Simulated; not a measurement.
# Formation energy and levels of the complex V_N-Be_Ga in GaN (F-43m)

Aim: at which Fermi levels does V_N-Be_Ga in GaN (F-43m) change its charge? The model is a cell of 54 host atoms with 1 site emptied and Be put on another atom's site.

Main program and level: unnamed code; place-levels on r2SCAN runs: charge-transition levels and formation energies with image-charge correction and potential alignment at the atomic sites; PAW set soft_1.

Report form: the programs' logs are mostly left out.

### Step 1. The starting structure

The cell holds 53 atoms: 26 Ga, 26 N and 1 Be. Cell: a = 9.542 Å, b = 9.542 Å, c = 9.542 Å, α = 60.0°, β = 60.0°, γ = 60.0°. It derives from GaN (space group F-43m). Nearest the centre at fractional (0.375, 0.542, 0.375): Be32 at 0.97 Å, N16 at 2.45 Å, N31 at 2.45 Å, Ga44 at 2.45 Å, N33 at 2.45 Å, Ga28 at 2.45 Å, Ga27 at 2.45 Å, N26 at 3.33 Å.

Structure file:

```xyz
53
Lattice="0.0000 6.7473 6.7473 6.7473 0.0000 6.7473 6.7473 6.7473 0.0000" Properties=species:S:1:pos:R:3 pbc="T T T"
Ga    0.0000    0.0000    0.0000
N     1.1245    1.1245    1.1245
Ga    2.2491    2.2491    0.0000
N     3.3736    3.3736    1.1245
Ga    4.4982    4.4982    0.0000
N     5.6227    5.6227    1.1245
Ga    2.2491    0.0000    2.2491
N     3.3736    1.1245    3.3736
Ga    4.4982    2.2491    2.2491
N     5.6227    3.3736    3.3736
Ga    6.7473    4.4982    2.2491
N     7.8718    5.6227    3.3736
Ga    4.4982    0.0000    4.4982
N     5.6227    1.1245    5.6227
Ga    6.7473    2.2491    4.4982
N     7.8718    3.3736    5.6227
Ga    8.9964    4.4982    4.4982
N    10.1209    5.6227    5.6227
Ga    0.0000    2.2491    2.2491
N     1.1245    3.3736    3.3736
Ga    2.2491    4.4982    2.2491
N     3.3736    5.6227    3.3736
Ga    4.4982    6.7473    2.2491
N     5.6227    7.8718    3.3736
Ga    2.2491    2.2491    4.4982
N     3.3736    3.3736    5.6227
Ga    4.4982    4.4982    4.4982
Ga    6.7473    6.7473    4.4982
N     7.8718    7.8718    5.6227
Ga    4.4982    2.2491    6.7473
N     5.6227    3.3736    7.8718
Be    6.7473    4.4982    6.7473
N     7.8718    5.6227    7.8718
Ga    8.9964    6.7473    6.7473
N    10.1209    7.8718    7.8718
Ga    0.0000    4.4982    4.4982
N     1.1245    5.6227    5.6227
Ga    2.2491    6.7473    4.4982
N     3.3736    7.8718    5.6227
Ga    4.4982    8.9964    4.4982
N     5.6227   10.1209    5.6227
Ga    2.2491    4.4982    6.7473
N     3.3736    5.6227    7.8718
Ga    4.4982    6.7473    6.7473
N     5.6227    7.8718    7.8718
Ga    6.7473    8.9964    6.7473
N     7.8718   10.1209    7.8718
Ga    4.4982    4.4982    8.9964
N     5.6227    5.6227   10.1209
Ga    6.7473    6.7473    8.9964
N     7.8718    7.8718   10.1209
Ga    8.9964    8.9964    8.9964
N    10.1209   10.1209   10.1209
```

Known beforehand: the electronic dielectric constant, 6.00, and the static one, 10.56, computed on the host (DFPT, PBEsol, on the r2SCAN cell), and a cell off the functional's own equilibrium shifts the ionic part.

The cell's shortest repeat is 9.5 Å.

### Step 2. What was run first

A transition level is the Fermi level at which two charge states cost the same, so each charge needs its own total energy, at its own relaxed structure.

Random displacements of about 0.05 Å break the site symmetry at the start, so that the relaxation can reach a distorted minimum if there is one. Forces are taken on a 2×2×2 shifted mesh. The cell holds 1 electron more than the neutral one, with a uniform background that keeps it neutral on the whole. The electron count is odd, so at least one spin is unpaired; this run locks the moment at 1 μB.

The sampling was tested on the host first: at the k-points planned (1x1x1 shifted 0.25 0.25 0.25) its energy lies 0.067 eV an atom from the dense-mesh value, so the final energies take a denser sampling.

One state's input; the others differ in charge, spin, start and seed, and in occupations where the table says so.

File qm1_M1.relax/input.yaml:

```yaml
crystal:
  lattice:
    - [0.0, 2.24909694, 2.24909694]
    - [2.24909694, 0.0, 2.24909694]
    - [2.24909694, 2.24909694, 0.0]
  atoms:
    - { symbol: Ga, position: [0.0, 0.0, 0.0] }
    - { symbol: "N", position: [0.25, 0.25, 0.25] }
  supercell: [3, 3, 3]
  defects: [{ vacancy: 27 }, { substitution: { at: 32, symbol: Be } }]
total_charge: -1
basis:
  ecutwfc: 500
  xc_grid: 2
hamiltonian:
  xc: r2scan
  pseudopotentials: { kind: paw, paw: { folder: soft_1 } }
kpoints:
  mp_grid: { grid: [2, 2, 2], shift: [0.5, 0.5, 0.5] }
magnetization:
  spin_polarized: true
  initial_magnetization: 1
  spin_locking: { lock_magnetization: hard }
scf:
  occupations: { method: fixed }
  max_iter: 80
output:
  forces: true
  charged_corrections:
    epsilon: 6.0
    static_epsilon: 10.56
    defect_position: [0.375, 0.541667, 0.375]
relax:
  f_tol: 0.02
  max_steps: 80
  random_displacement: { amplitude: 0.05, seed: 8907 }
checkpoint:
  write: "../qm1_M1.relax.run"
  compress: false
  write_wavefunctions: true
  write_every: 100000
```

The run is started by

```sh
$ dft run input.yaml --threads 8 --pin off --max-ram 15073MiB --backend cpu --events-out ev --progress --plain --runs-dir out
```

The run of this state that the levels use, under r2SCAN:

File qm1_M1.point/input.yaml:

```yaml
crystal:
  checkpoint: "../qm1_M1.relax.run"
  host: checkpoint
total_charge: -1
basis:
  ecutwfc: 500
  xc_grid: 2
hamiltonian:
  xc: r2scan
  pseudopotentials: { kind: paw, paw: { folder: soft_1 } }
kpoints:
  mp_grid: { grid: [2, 2, 2], shift: [0.5, 0.5, 0.5] }
magnetization:
  spin_polarized: true
  initial_magnetization: 1
  spin_locking: { lock_magnetization: hard }
scf:
  occupations: { method: fixed }
  max_iter: 80
output:
  forces: true
  eigenvalues: true
  charged_corrections:
    epsilon: 6.0
    static_epsilon: 10.56
    defect_position: [0.375, 0.541667, 0.375]
  eigenstates: { localisation: true }
  populations: true
  efg: {}
checkpoint:
  read: "../qm1_M1.relax.run"
  write: "../qm1_M1.point.run"
  compress: false
  write_wavefunctions: false
  write_every: 100000
```

Relaxations under r2SCAN at a 2×2×2 shifted mesh; times on 8 threads of Arm Neoverse V2, shared host:

| charge | moment (μB) | occupations | outcome | steps | largest displacement against the far atoms (Å) | time |
| --- | --- | --- | --- | --- | --- | --- |
| −1 | 1 | fixed | converged | 13 | 0.42 | 13 min |
| 0 | 0 | fixed | converged | 8 | 0.43 | 3.1 min |
| 0 | 2 | fixed | converged | 8 | 0.42 | 9 min |
| +1 | 1 | fixed | converged | 6 | 0.43 | 6.8 min |
| +2 | 0 | fixed | converged | 7 | 0.45 | 3.2 min |
| +2 | 2 | fixed | converged | 7 | 0.43 | 7.7 min |
| +3 | 1 | fixed | converged | 8 | 0.45 | 8.3 min |

Single points under r2SCAN at a 2×2×2 shifted mesh; times on 8 threads of Arm Neoverse V2, shared host:

| charge | moment (μB) | occupations | outcome | time |
| --- | --- | --- | --- | --- |
| −1 | 1 | fixed | converged | 63 s |
| 0 | 0 | fixed | converged | 28 s |
| 0 | 2 | fixed | converged | 70 s |
| +1 | 1 | fixed | converged | 64 s |
| +2 | 0 | fixed | converged | 26 s |
| +2 | 2 | fixed | converged | 77 s |
| +3 | 1 | fixed | converged | 56 s |

Distances (Å) from the ideal centre to the nearest atoms after relaxation with r2SCAN:

| charge | moment (μB) | 1. | 2. | 3. | 4. | 5. | 6. |
| --- | --- | --- | --- | --- | --- | --- | --- |
| −1 | 1 | Be 1.38 | Ga 2.30 | N 2.32 | N 2.34 | N 2.35 | Ga 2.36 |
| 0 | 0 | Be 1.41 | N 2.34 | N 2.35 | N 2.36 | Ga 2.41 | Ga 2.41 |
| 0 | 2 | Be 1.40 | N 2.34 | N 2.34 | N 2.35 | Ga 2.50 | Ga 2.52 |
| +1 | 1 | Be 1.40 | N 2.33 | N 2.34 | N 2.34 | Ga 2.60 | Ga 2.60 |
| +2 | 0 | Be 1.43 | N 2.33 | N 2.33 | N 2.33 | Ga 2.79 | Ga 2.80 |
| +2 | 2 | Be 1.39 | N 2.33 | N 2.33 | N 2.34 | Ga 2.60 | Ga 2.60 |
| +3 | 1 | Be 1.42 | N 2.32 | N 2.33 | N 2.33 | Ga 2.79 | Ga 2.79 |

### Step 3. place-levels, r2SCAN

A charged cell interacts with its images and the background, and its potential has another zero than the host's. place-levels removes the first by a point-charge model, screened by the static dielectric constant since the ions have relaxed around the charge, and the second by comparing potentials at atoms far from the defect.

The host is a run of the defect-free crystal in the same cutoffs, grids and k-points, so that basis and sampling errors cancel in part in the differences. The host is run in a cell of 2 atoms on a matching mesh. Its band edges are searched through the zone by a band path, so the gap is smaller than, or equal to, that on the mesh. Chemical potentials are energies per atom of N (N2 molecule), Ga (alpha-Ga (Cmce)) and Be (hcp), run with the same functional and cutoff.

File levels.point.yaml:

```yaml
host:
  run: host.point.run
states: [qm1_M1.point.run, q0.point.run, q0_M2.point.run, qp1_M1.point.run, qp2.point.run, qp2_M2.point.run, qp3_M1.point.run]
geometry_from:
  qm1_M1.point.run: qm1_M1.relax.run
  q0.point.run: q0.relax.run
  q0_M2.point.run: q0_M2.relax.run
  qp1_M1.point.run: qp1_M1.relax.run
  qp2.point.run: qp2.relax.run
  qp2_M2.point.run: qp2_M2.relax.run
  qp3_M1.point.run: qp3_M1.relax.run
  host.point.run: host.relax.run
chemical_potentials:
  "N":
    energy: -384.814403
    dataset: "<sha256 of the dataset>"
  Ga:
    energy: -3790.270342
    dataset: <sha256 of the dataset>
  Be:
    energy: -93.340556
    dataset: "<sha256 of the dataset>"
epsilon: 6.0
static_epsilon: 10.56
vertical:
  - { from: qm1_M1.point.run, to: qm1_M1.point_neutral.run }
  - { from: qp1_M1.point.run, to: qp1_M1.point_neutral.run }
  - { from: qp2.point.run, to: qp2.point_neutral.run }
  - { from: qp2_M2.point.run, to: qp2_M2.point_neutral.run }
  - { from: qp3_M1.point.run, to: qp3_M1.point_neutral.run }
```

The run is started by

```sh
$ dft place-levels levels.point.yaml -- --threads 8 --pin off --max-ram 15073MiB
```

It took 0.63 s on 8 threads of Arm Neoverse V2, shared host.

Levels between the charges placed, in eV above the valence top:

|  | gap (eV) | (+3/+2) | (+2/+1) | (+1/0) | (0/−1) |
| --- | --- | --- | --- | --- | --- |
| r2SCAN | 2.17 | -0.01 | 0.27 | 0.37 | 2.42 |

Corrections by state:

| charge | moment (μB) | image terms and alignment (eV) | band filling (eV) | ε used | over the lowest of its charge, as the program ranks them, band filling apart (eV) |
| --- | --- | --- | --- | --- | --- |
| +3 | 1.0 | 0.311 | -0.840 | 10.56 | 0.000 |
| +2 | 0.0 | 0.053 | - | 10.56 | 0.000 |
| +1 | 1.0 | -0.183 | - | 10.56 | 0.000 |
| 0 | 0.0 | 0.000 | - | - | 0.000 |
| −1 | 1.0 | 0.582 | -0.614 | 10.56 | 0.000 |
| +2 | 2.0 | -0.197 | - | 10.56 | 0.876 |
| 0 | 2.0 | 0.000 | - | - | 2.358 |

The charged structures listed were also run neutral, and place-levels reads from each pair, by the potential or the spins, how wide the charge is by which they differ; that can be the carrier of either run.

| charge | rms radius (Å) | spread where it is widest against the cell (Å) | wide from (Å) | reading |
| --- | --- | --- | --- | --- |
| +3 | 2.5 | 1.47 | 1.35 | wide |
| +2 | 1.2 | 0.81 | 1.35 | narrow |
| +1 | 1.1 | 0.78 | 1.35 | narrow |
| −1 | 2.1 | 1.83 | 1.35 | wide |

The neutral runs of these pairs need not share the spin of the lowest neutral state, and very wide values only mean spread over the cell.

From the program's caveats on the states, each cut to its opening words:

- charge +3 (1 μB): it parts from the run at its places by a charge that spreads by about 1.5 Å along one vector (1.3 Å or more is wide), by its potential at epsilon 6, taken for [...]
- charge +3 (1 μB): a band-filling correction moves a carrier to the host's band edge, which changes its energy by -0.840 eV
- charge +3 (1 μB): its alignment with the host at atomic sites is doubtful: the mean over the far sites moves by -0.0719 eV from their farther parts to their nearer, more than [...]
- charge +3 (1 μB): the far atoms show a dipole or second moment of the defect's charge, for which the correction takes or leaves out 0.527 eV: further moments aren't read, and [...]
- charge +3 (1 μB), +2: its displacements don't fall off away from the defect: farther atoms stand 0.014 Å off the host's places
- charge +3 (1 μB), +2 (2 μB): filled levels lie above empty ones at the fixed electron count
- charge +3 (1 μB), +1 (1 μB), −1 (1 μB), +2 (2 μB), 0 (2 μB): flagged: stability check not made
- charge +2: its alignment with the host at atomic sites is doubtful: the mean over the far sites moves by -0.0834 eV from their farther parts to their nearer, more than [...]
- charge +2: the far atoms show a dipole or second moment of the defect's charge, for which the correction takes or leaves out 0.949 eV: further moments aren't read, and [...]
- charge +1 (1 μB): its alignment with the host at atomic sites is doubtful: the mean over the far sites moves by -0.0516 eV from their farther parts to their nearer, more than [...]
- charge +1 (1 μB): the far atoms show a dipole or second moment of the defect's charge, for which the correction takes or leaves out 0.364 eV: further moments aren't read, and [...]
- charge +1 (1 μB), +2 (2 μB): its displacements don't fall off away from the defect: farther atoms stand 0.015 Å off the host's places
- charge 0: the far atoms show a dipole or second moment of the defect's charge, for which the correction takes or leaves out 0.092 eV: further moments aren't read, and [...]
- charge 0: its displacements don't fall off away from the defect: farther atoms stand 0.018 Å off the host's places

The host's formation energy from the elements is -0.646 eV per atom; it sets how far the chemical potentials can move.

Limit set by the element alone; other compounds of these elements are not counted. Chemical potentials from the elements' reference states: Ga 0.00 eV, N -1.29 eV, Be 0.00 eV. Formation energy by charge state (Ga-rich; gap 2.17 eV):

| charge | at valence top (eV) | at conduction bottom (eV) | correction included (eV) |
| --- | --- | --- | --- |
| +3 | 0.19 | 6.69 | -0.53 |
| +2 | 0.18 | 4.52 | 0.05 |
| +1 | 0.45 | 2.62 | -0.18 |
| 0 | 0.82 | 0.82 | 0.00 |
| −1 | 3.24 | 1.08 | -0.03 |

(Fermi level (eV), lowest formation energy (eV)): (0.00, 0.18), (0.20, 0.57), (0.39, 0.82), (0.59, 0.82), (0.79, 0.82), (0.98, 0.82), (1.18, 0.82), (1.38, 0.82), (1.58, 0.82), (1.77, 0.82), (1.97, 0.82), (2.17, 0.82)

Limit set by the element alone; other compounds of these elements are not counted. Chemical potentials from the elements' reference states: N 0.00 eV, Ga -1.29 eV, Be 0.00 eV. Formation energies (N-rich), with the Fermi level at the valence top and at the conduction bottom (gap 2.17 eV):

| charge | at valence top (eV) | at conduction bottom (eV) | correction included (eV) |
| --- | --- | --- | --- |
| +3 | 0.19 | 6.69 | -0.53 |
| +2 | 0.18 | 4.52 | 0.05 |
| +1 | 0.45 | 2.62 | -0.18 |
| 0 | 0.82 | 0.82 | 0.00 |
| −1 | 3.24 | 1.08 | -0.03 |

Fermi level (eV), lowest formation energy (eV) and a bar from the least value:
```
     0.00       0.18 
     0.20       0.57 ##################
     0.39       0.82 ##############################
     0.59       0.82 ##############################
     0.79       0.82 ##############################
     0.98       0.82 ##############################
     1.18       0.82 ##############################
     1.38       0.82 ##############################
     1.58       0.82 ##############################
     1.77       0.82 ##############################
     1.97       0.82 ##############################
     2.17       0.82 ##############################
```

### Step 4. Another choice

In this try the input is made faulty on purpose, to show what that does.

Another version of the file is tried.

levels.try0.yaml, as its differences from levels.point.yaml of step 3:

```diff
@@ -13,11 +13,5 @@
 chemical_potentials:
-  "N":
-    energy: -384.814403
-    dataset: "<sha256 of the dataset>"
-  Ga:
-    energy: -3790.270342
-    dataset: <sha256 of the dataset>
-  Be:
-    energy: -93.340556
-    dataset: "<sha256 of the dataset>"
+  "N": -384.814403
+  Ga: -3790.270342
+  Be: -93.340556
 epsilon: 6.0
```

The run is started by

```sh
$ dft place-levels levels.try0.yaml -- --threads 8 --pin off --max-ram 15073MiB
```

It took 0.01 s on 8 threads.

The change: chemical potentials as bare numbers.

No levels were formed: the file was rejected.

### Step 5. Another choice

A choice is tested by changing it alone.

levels.try1.yaml is levels.point.yaml with these lines changed:

```diff
-epsilon: 6.0
-static_epsilon: 10.56
+epsilon: 1.0001
+static_epsilon: 1.0001
```

The run is started by

```sh
$ dft place-levels levels.try1.yaml -- --threads 8 --pin off --max-ram 15073MiB
```

Wall time 0.6 s (8 threads of Arm Neoverse V2, shared host).

The change: no screening of the image charge.

Levels in eV above the valence top; the changed ones are not the defect's:

|  | gap (eV) | (+3/+2) | (+2/+1) | (+1/0) | (0/−1) |
| --- | --- | --- | --- | --- | --- |
| changed | 2.17 | -0.05 | -1.13 | -0.72 | 2.42 |
| as set up | 2.17 | -0.01 | 0.27 | 0.37 | 2.42 |

The largest shift is 1.40 eV, band-filling terms included.

### Step 6. What came out

- gap of the host: 2.17 eV (r2SCAN)
- level (plus 3/plus 2): 0.01 eV below the valence top (-0.85 eV above the valence top without the band-filling term)
- level (plus 2/plus 1): 0.27 eV above the valence top
- level (plus 1/0): 0.37 eV above the valence top
- level (0/minus 1): 2.42 eV above the valence top, past the conduction bottom (3.04 eV above the valence top without the band-filling term)
- lowest of the charges placed, just above the valence top (0.02 eV): +2
- lowest of the charges placed, just below the conduction bottom (0.02 eV): 0
- lowest formation energy at mid-gap of the charges run, Ga-rich: 0.82 eV
- lowest formation energy at mid-gap of the charges run, N-rich: 0.82 eV

**Reading.** Of the charges placed (−1, 0, +1, +2 and +3), the lowest changes at 0.27 eV (+2/+1) and 0.37 eV (+1/0) above the valence top, in a gap of 2.17 eV. States placed: +3 at 1 μB; +2 at 0 μB and 2 μB; +1 at 1 μB; 0 at 0 μB and 2 μB; −1 at 1 μB. Other spin states or structures, where not listed, weren't placed. The program finds carriers beyond a band edge of the host and adds a band-filling term at charge −1 (-0.61 eV) and +3 (-0.84 eV); steps to such a charge show no bound level, and a defect level inside a band would be read the same way. Be is taken at its element; compounds, which aren't counted here, bound the chemical potentials and would shift these formation energies. The program doubts the alignment of potentials for at least one state, a sign that the cell is small. What this leaves open: r2SCAN makes the gap too small and tends to spread out bound carriers; where a gas molecule sets a chemical potential or the host's formation energy, its binding is uncorrected.

[Logs are printed without paths, hosts, clocks, repeated set-up lines and the standing remarks that a program may print on its own settings, such as how far it seeks lower states.]

[Hosts, paths, dates, database ids (printed as entryN), source tags and the programs' standing remarks are cut or masked in the printed files.]

[Where a table of states has a column of steps, it counts the stored structures, which are thinned; the runs took as many ionic steps or more.]

[A defect's name tells the site on which it was built; relaxed atoms can leave that site.]

[For some hosts the program warned that the k-mesh of the response run may be too coarse for force constants and the static dielectric constant; such warnings are not shown here.]
